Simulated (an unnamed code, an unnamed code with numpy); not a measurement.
# Carriers in GaAs, part 3 of 3

How do electrons and holes move in GaAs? Find the band edges, their curvature and the transport coefficients against doping.

unnamed code; DFT r2SCAN, scalar-relativistic, plane waves, PAW; PAW set soft_1.

So far, gap on the ground-state mesh (eV): step 2 (a first look on a coarse mesh) 1.02; step 3 (relaxing cell and atoms, k-mesh 8×8×8, smearing width 0.02 eV) 0.970; step 8 (k-mesh 8×8×8, smearing width 0.01 eV, other band count) 0.970.

**9. Boltzmann transport at constant relaxation time**

The bands are interpolated by star functions and summed on a fine mesh. With rigid bands and one relaxation time τ, the Seebeck coefficient is free of τ and the conductivities scale with it.

This step: DFT r2SCAN, scalar-relativistic, plane waves, PAW; PAW set soft_1 (unnamed code with numpy post-processing).

Numbers from this step:

```
hole density-of-states mass at 300 K     : 1.09 m_e, all valleys
electron density-of-states mass at 300 K : 0.0606 m_e, all valleys; rough where light
gap used                                 : 0.9699 eV
```

Rigid bands, constant relaxation time; rows that the mesh does not resolve are left out; x, y and z agree. Transport, by row, the first 40 of 43 rows:

```
T (K)  doping (cm^-3, + holes)  mu - E_VBM (eV)  S x (uV/K)  sigma/tau x (1/(Ω m s))  kappa_e/tau x (W/(m K s))  S² sigma/tau x (W/(m K² s))  R_H, B along z (cm³/C)  Lorenz number (1e-8 V²/K²)  conductivity mass (m_e)  minority/majority carriers  mean S with tau ~ 1/DOS (uV/K)
  300                 -1.00e21            1.759       -31.5                  1.30e20                    9.55e14                      1.29e11                -0.00515                        2.46                    0.217                    8.00e-32                            15.1
  300                 -3.00e20             1.55       -44.8                  4.84e19                    3.41e14                      9.71e10                 -0.0179                        2.35                    0.175                    8.70e-28                           -21.4
  300                 -1.00e20            1.435       -74.7                  1.90e19                    1.39e14                      1.06e11                 -0.0579                        2.43                    0.148                    2.30e-25                            22.4
  300                 -3.00e19            1.345         -69                  7.49e18                    6.97e13                      3.57e10                  -0.207                         3.1                    0.113                    2.40e-23                            50.2
  300                  1.00e17           0.1461         734                  7.20e15                    4.39e10                       3.88e9                    77.2                        2.03                    0.391                    5.40e-14                           659.5
  300                  1.00e18           0.0863       535.9                  7.21e16                    4.39e11                      2.07e10                    7.71                        2.03                    0.391                    5.40e-16                           461.6
  300                  3.00e18           0.0573       441.8                  2.17e17                    1.32e12                      4.24e10                    2.56                        2.03                     0.39                    5.80e-17                           368.2
  300                  1.00e19           0.0242       340.1                  7.30e17                    4.40e12                      8.45e10                   0.756                        2.01                    0.386                    4.90e-18                           268.7
  300                  3.00e19          -0.0095       250.6                  2.24e18                    1.32e13                      1.41e11                   0.242                        1.96                    0.378                    4.40e-19                           186.9
  300                  1.00e20          -0.0567       157.6                  7.80e18                    4.42e13                      1.94e11                  0.0665                        1.89                    0.361                    2.10e-20                           120.5
  300                  3.00e20          -0.1266        79.5                  2.38e19                    1.48e14                      1.51e11                    0.02                        2.07                    0.355                    4.70e-22                            60.6
  300                  1.00e21          -0.2835        35.6                  7.04e19                    5.09e14                      8.92e10                 0.00547                        2.41                    0.401                    3.30e-25                            17.3
  600                 -1.00e21            1.742       -60.8                  1.26e20                    1.88e15                      4.66e11                -0.00521                        2.49                    0.224                    2.10e-16                             9.5
  600                 -3.00e20            1.537       -88.7                  4.70e19                    6.63e14                      3.70e11                 -0.0181                        2.35                     0.18                    3.80e-14                           -12.6
  600                 -1.00e20            1.409      -126.8                  1.84e19                    2.90e14                      2.95e11                  -0.059                        2.63                    0.153                    1.30e-12                            51.4
  600                 -3.00e19            1.295        -130                  7.03e18                    1.50e14                      1.19e11                  -0.215                        3.56                     0.12                    4.10e-11                            21.2
  600                 -1.00e19            1.176      -118.2                  3.05e18                    5.92e13                      4.26e10                  -0.647                        3.23                   0.0924                     1.20e-9                           -42.9
  600                 -1.00e18           0.9752      -240.9                  3.82e17                    5.21e12                      2.22e10                   -6.38                        2.27                   0.0738                     5.90e-7                          -190.9
  600                 -1.00e17           0.8441      -430.4                  3.93e16                    5.08e11                       7.28e9                   -63.7                        2.16                   0.0718                     7.50e-5                          -381.1
  600                  1.00e17           0.3528       815.6                  7.62e15                    8.61e10                       5.07e9                    64.8                        1.88                     0.37                     7.70e-5                           717.8
  600                  1.00e18           0.2336         618                  7.62e16                    7.84e11                      2.91e10                     6.5                        1.72                     0.37                     7.70e-7                           566.7
  600                  3.00e18           0.1764       523.5                  2.29e17                    2.35e12                      6.27e10                    2.16                        1.71                     0.37                     8.40e-8                           472.8
  600                  1.00e19            0.113         420                  7.63e17                    7.86e12                      1.35e11                   0.647                        1.72                    0.369                     7.40e-9                           370.4
  600                  3.00e19           0.0527       326.2                  2.30e18                    2.38e13                      2.44e11                   0.213                        1.73                    0.368                    7.70e-10                           279.1
  600                  1.00e20          -0.0212       225.2                  7.69e18                    8.16e13                      3.90e11                  0.0621                        1.77                    0.366                    5.50e-11                           184.9
  600                  3.00e20          -0.1104       138.8                  2.28e19                    2.64e14                      4.40e11                  0.0197                        1.93                     0.37                    3.30e-12                             105
  600                  1.00e21          -0.2751        71.1                  6.98e19                    9.46e14                      3.53e11                 0.00544                        2.26                    0.404                    4.10e-14                            40.2
  900                 -1.00e21            1.717         -91                  1.22e20                    2.70e15                      1.01e12                -0.00527                        2.47                    0.232                    4.30e-11                             2.6
  900                 -3.00e20             1.51      -129.9                  4.49e19                    9.87e14                      7.58e11                 -0.0185                        2.44                    0.188                     2.10e-9                             9.8
  900                 -1.00e20            1.367      -172.6                  1.74e19                    4.41e14                      5.19e11                 -0.0605                        2.81                    0.162                     3.90e-8                            28.8
  900                 -3.00e19            1.232      -195.7                  6.41e18                    2.11e14                      2.46e11                  -0.222                        3.66                    0.132                     7.50e-7                           -22.5
  900                 -1.00e19            1.112      -214.9                  2.60e18                    9.06e13                      1.20e11                  -0.685                        3.88                    0.109                     1.10e-5                           -84.7
  900                 -3.00e18           0.9917      -271.8                  8.87e17                    2.92e13                      6.55e10                   -2.28                        3.65                   0.0953                     1.70e-4                          -166.3
  900                 -1.00e18           0.8954      -349.2                  3.11e17                    1.01e13                      3.79e10                    -6.8                        3.59                   0.0907                      0.0017                          -250.1
  900                 -1.00e17           0.7225      -478.9                  3.81e16                    3.66e12                       8.74e9                   -54.6                        10.7                        -                        0.14                          -430.8
  900                  1.00e17            0.569       274.6                  1.38e16                    7.27e12                       1.04e9                   -37.7                        58.3                        -                        0.14                          -560.6
  900                  1.00e18           0.4017       652.9                  7.56e16                    2.46e12                      3.22e10                    5.74                        3.62                    0.374                      0.0019                           189.1
  900                  3.00e18           0.3164       569.3                  2.25e17                    3.93e12                      7.28e10                    2.01                        1.94                    0.376                     2.10e-4                           458.1
  900                  1.00e19            0.222         467                  7.48e17                    1.18e13                      1.63e11                   0.606                        1.75                    0.377                     1.80e-5                             414
  900                  3.00e19           0.1341         373                  2.24e18                    3.52e13                      3.12e11                   0.201                        1.74                    0.377                     2.00e-6                           325.9
```

Mean of the diagonal. The Seebeck coefficient by p-type doping:

```
p-type doping (cm^-3)  300 K (μV/K)  600 K (μV/K)  900 K (μV/K)
               1.0e17           734           816           275
               1.0e18           536           618           653
               3.0e18           442           524           569
               1.0e19           340           420           467
               3.0e19           251           326           373
               1.0e20           158           225           271
               3.0e20          79.5           139           183
               1.0e21          35.6          71.1           103
```

Density of states against energy, zero at the valence-band maximum; read off at these points:

```
energy (eV)  density of states (states/eV/cell)
      -1.48                                1.35
      -1.40                                1.31
      -1.20                                1.22
      -1.00                               0.768
      -0.80                               0.605
      -0.60                               0.456
      -0.40                               0.317
      -0.20                               0.209
       0.00                               0.014
       0.20                                   0
       0.40                                   0
       0.60                                   0
       0.80                                   0
       1.00                               0.001
       1.20                             0.00200
       1.40                              0.0470
       1.60                               0.124
       1.80                               0.291
       2.00                               0.574
       2.20                               0.802
       2.40                                1.13
```

The hot, lightly doped rows show conduction by both carriers. Its onset is set by the gap, which a semilocal level does not get right.

Settings: bands on 18×18×18 points, 1247 star functions (5 a point), sums on 108×108×108; no shift of the gap.

The thermal density-of-states mass of electrons, 0.061 mₑ, differs from 0.051 mₑ from the curvature and the valley count: the sum on the mesh is rough for so light a band.

**10. What came out**

- gap: 0.970 eV, direct
- valence-band maximum: Γ
- conduction-band minimum: Γ
- electron masses (mₑ): 0.0512, 0.0512, 0.0512
- hole masses along [100], from the top branch down (mₑ): 0.341, 0.341, 0.0507
- hole masses along [111], from the top branch down (mₑ): 0.794, 0.794, 0.0434
- Seebeck coefficient at 300 K, p-type 1e19 cm⁻³ (x, y, z): 340, 340, 340 µV/K

**Reading.** GaAs has a direct gap of 0.97 eV at this level, from Γ to Γ, with conductivity masses of 0.051 mₑ (from the curvature) for electrons and 0.39 mₑ (thermal average) for holes. The conduction valley is nearly isotropic. It turns non-parabolic quickly (1.1 per eV), so the mass rises with filling. The valence top is 3-fold degenerate, so holes have several branches whose masses depend on direction. Spin–orbit coupling, left out here, would split a branch off, which lowers the hole density of states and the p-type Seebeck coefficient. At 1e20 cm⁻³ and 300 K the power factor over τ is larger for holes, by a factor of 1.8; equal relaxation times are assumed, which favours heavy bands. At low doping and high temperature, carriers excited across this gap cut the Seebeck coefficient and raise the Lorenz number. In a two-band k·p picture mₑ/m* = 1 + E_P/E_g, which gives a Kane energy of 18 eV: the mass scales with the gap, so a level that opens the gap makes the electrons heavier. Between 1e17 and 1e18 cm⁻³ the Seebeck coefficient of holes falls by 198 µV/K, the (k/e) ln 10 = 198 µV/K a decade of a non-degenerate gas. Semilocal functionals usually give gaps that are too small, and light masses that are too light along with them. Spin–orbit coupling is left out, which can shift and split bands of the heavier elements. The PAW files were made for PBE, whichever functional acts on the valence electrons.

Computed beside measured:

```
                  quantity  measured           r2SCAN
band gap (direct gap) (eV)     1.418  0.97 (-0.45 eV)
```

Measured values from arxiv:0805.2212 (2008).

**Verdict.** The band gap is off by -0.45 eV: a clear miss. Local and semilocal functionals usually give gaps below the measured ones. An optical gap can lie under the band gap by the exciton's binding. Zero-point and thermal motion shift the measured gap.

Wall times in the study that this comes from, which may hold more runs than are used here (unnamed code, r2SCAN, GaAs, 2 atoms, cutoff 500 eV), all on 4 threads of Arm Neoverse V2, shared host:

| run | k-mesh | dense mesh | runs | wall time |
| --- | --- | --- | --- | --- |
| SCF | 6×6×6 | – | 1 | 1.4 s |
| cell relaxation | 8×8×8 | – | 2 | 4.2 to 7.6 s each |
| SCF, dense-mesh levels and bands, from a saved state | 8×8×8 | 18×18×18 | 1 | 8 s |
| SCF and states at listed k-points, from a saved state | 8×8×8 | – | 3 | 2.5 to 8.5 s each |

Each time is that of one step. Some steps read the files of earlier runs, which need not all be listed here.

[Launcher and loader lines and one remark on files are left out of these logs.]

[Logs are printed without paths, hosts, clocks, repeated set-up lines and the standing remarks that a program may print on its own settings, such as how far it seeks lower states.]

[Hosts, paths, dates, database ids (printed as entryN), source tags and the programs' standing remarks are cut or masked in the printed files.]
